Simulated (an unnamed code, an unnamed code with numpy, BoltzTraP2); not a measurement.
# GaP: polar coupling, polarons and model mobilities, part 2 of 2

Aim: how strongly do carriers in GaP couple to the lattice, and what mobility can be expected? The cell was relaxed beforehand at this level; its volume lies 3.2 % under that of the starting entry.

unnamed code; DFT LDA, scalar-relativistic, plane waves, PAW.

So far, mean eps_0 (ions relaxed, fixed cell): step 5 (zone-centre phonons and dielectric response) 12.5.

### Step 6. Polaron and mobility models (continued)

Parabolic valleys; elastic rates added, polar scattering with in-scattering (Rode's ladder). Holes at 300 K, model:

```
n = N_ionised (cm^-3)  mobility (cm²/Vs)  |S| (uV/K)  conductivity (S/cm)  power factor (uW/cm K²)
              1.00e15                496        1069               0.0795                   0.0908
              1.00e16                480         873                0.769                    0.586
              1.00e17                412         685                  6.6                     3.09
              1.00e18                275         510                   44                     11.4
              1.00e19                167         333                  268                     29.6
              1.00e20                122         149                 1950                     43.4
```

Isotropic Froehlich model, one effective LO mode; binding, v, w, mass and radius near 0 K, while the mobility takes v and w at 300 K. Polarons, by row:

```
 carrier  Froehlich alpha  alpha hw (meV)  Feynman binding energy (meV)     v     w  model mass v²/w² (band masses)  radius (Å)  Hellwarth mobility at 300 K (cm²/Vs)
electron            0.142            6.98                          7.02  2.96  2.93                            1.02        97.7                                   906
    hole            0.179            8.79                          8.84  2.97  2.92                            1.03        69.1                                   562
```

300 K, model. Table of mobility by carriers; values in cm²/Vs:

```
carriers (cm^-3)  electron, mobility  hole, mobility
          1.0e15                1030             496
          1.0e16                 971             480
          1.0e17                 766             412
          1.0e18                 451             275
          1.0e19                 276             167
          1.0e20                 222             122
```

Models at n = N_ionised = 1e16 cm^-3; no intervalley or optical deformation scattering. Electron mobility against temperature; values in cm²/Vs:

```
temperature (K)  Hellwarth polaron  acoustic  polar optical  impurity  total
            100              18500     20600          95200     18900   6510
            150               3890     11200          13200     30300   3850
            200               1860      7280           4560     42800   2190
            300                906      3960           1460     70300    971
            400                631      2580            824     1.0e5    596
            500                503      1840            592     1.3e5    434
            700                380      1110            415     2.0e5    291
```

Models at n = N_ionised = 1e16 cm^-3; no intervalley or optical deformation scattering. Table of hole mobility by temperature; values in cm²/Vs:

```
temperature (K)  Hellwarth polaron  acoustic  polar optical  impurity  total
            100              11500      6200          59400     17300   3170
            150               2410      3380           8250     28000   1790
            200               1150      2190           2840     39700   1040
            300                562      1190            914     65600    480
            400                391       776            514     94400    297
            500                312       555            369     1.3e5    215
            700                236       335            259     1.9e5    140
```

Formulas: α = (e²/4πε₀ħ)(1/ε∞ − 1/ε₀)√(m/2ħω) with the density-of-states mass of one valley; Feynman's variational v and w at temperature (Ōsaka), with Hellwarth's mobility on the conductivity mass; acoustic rate ∝ D² kT g(E)/C; Brooks–Herring impurities; elastic rates added at each energy, and the polar term solved with its in-scattering on Rode's ladder of energies E ± ħω; hydrogenic level 13.6 eV · m/ε₀² on the conductivity mass. The relaxation-time rows were computed again from the same inputs, since a first pass had left out the in-scattering and read low.

The models took:

| Property | Result |
| --- | --- |
| masses from | DFT LDA, scalar-relativistic, plane waves, PAW  |
| coupling from | DFT LDA, scalar-relativistic, plane waves, PAW  |
| ε∞ | 10.64  |
| ε static | 12.49  |
| LO energy | 49 meV, effective (Hellwarth-Biaggio B) |
| longitudinal modulus | 167.9 GPa |
| potential reference | deepest semicore band  |
| electron DOS mass | 0.379 m_e, one valley and band |
| electron conductivity mass | 0.302 m_e |
| electron valleys or bands | 6  |
| electron deformation potential | 6.06 eV (0.5 at least) |
| hole DOS mass | 0.601 m_e, one valley and band |
| hole conductivity mass | 0.384 m_e |
| hole valleys or bands | 3  |
| hole deformation potential | 6.93 eV (0.5 at least) |

### Step 7. What came out

```json
{
 "electron polaron": "α = 0.142, binding 7.02 meV, Hellwarth mobility (polar modes) 906 cm²/Vs at 300 K",
 "hole polaron": "α = 0.179, binding 8.84 meV, Hellwarth mobility (polar modes) 562 cm²/Vs at 300 K",
 "electron mobility, model, 300 K, 1e17 cm⁻³": "766 cm²/Vs",
 "hole mobility, model, 300 K, 1e17 cm⁻³": "412 cm²/Vs",
 "electron hydrogenic level": "26.4 meV, effective-mass donor or acceptor, conductivity mass and static constant",
 "electron bohr radius": "21.9 Å",
 "hole hydrogenic level": "33.5 meV, effective-mass donor or acceptor, conductivity mass and static constant",
 "hole bohr radius": "17.2 Å",
 "Fröhlich estimate of the gap shift": "-15.8 meV, zero-point, weak-coupling estimate",
 "Wannier exciton binding": "20.3, 14.8 meV, with eps_inf and with eps_static"
}
```

The relaxation-time mobilities include in-scattering, computed again from the inputs after a first pass without it. Both carriers couple weakly to the polar modes (α under 1), and a band picture holds. The continuum model cannot tell whether a carrier traps itself on a few atoms, as holes do in many halides and oxides. Two models stand side by side: the polaron model dresses the carrier and counts polar modes alone, while the relaxation-time model keeps the bare mass and adds acoustic and impurity scattering, so their mobilities need not agree. Hellwarth's formula also reads low where kT is well under the phonon energy, by about 3kT/2ħω. For electrons at 300 K and 1e16 cm⁻³ the polar optical scattering limits the model's mobility. For holes at 300 K and 1e16 cm⁻³ the polar optical scattering limits the model's mobility. These are closed-form models on parabolic, isotropic bands, good for trends. They leave out intervalley, optical deformation and piezoelectric scattering, so where polar coupling is weak the mobilities can be several times too high, for holes up to ten times. The order of the valleys is fragile: by their volume potentials in LDA the L valley drops below the Γ–X at 0.86 valley at a volume change of about +4.5 %. Semilocal functionals usually give gaps that are too small, and light masses that are too light along with them. Spin–orbit coupling is left out, which can shift and split bands of the heavier elements.

Wall times in the study that this comes from, which may hold more runs than are used here (unnamed code, LDA, GaP, 2 atoms, k-mesh 8×8×8, cutoff 420 eV), all on 2 threads of Arm Neoverse N1, shared host:

| run | wall time |
| --- | --- |
| cell relaxation | 3.9 s |
| SCF and states at listed k-points, from a saved state | 9.9 s |
| DFPT phonons | 43 s |

[Launcher and loader lines and one remark on files are left out of these logs.]

[Logs are printed without paths, hosts, clocks, repeated set-up lines and the standing remarks that a program may print on its own settings, such as how far it seeks lower states.]

[Hosts, paths, dates, database ids (printed as entryN), source tags and the programs' standing remarks are cut or masked in the printed files.]
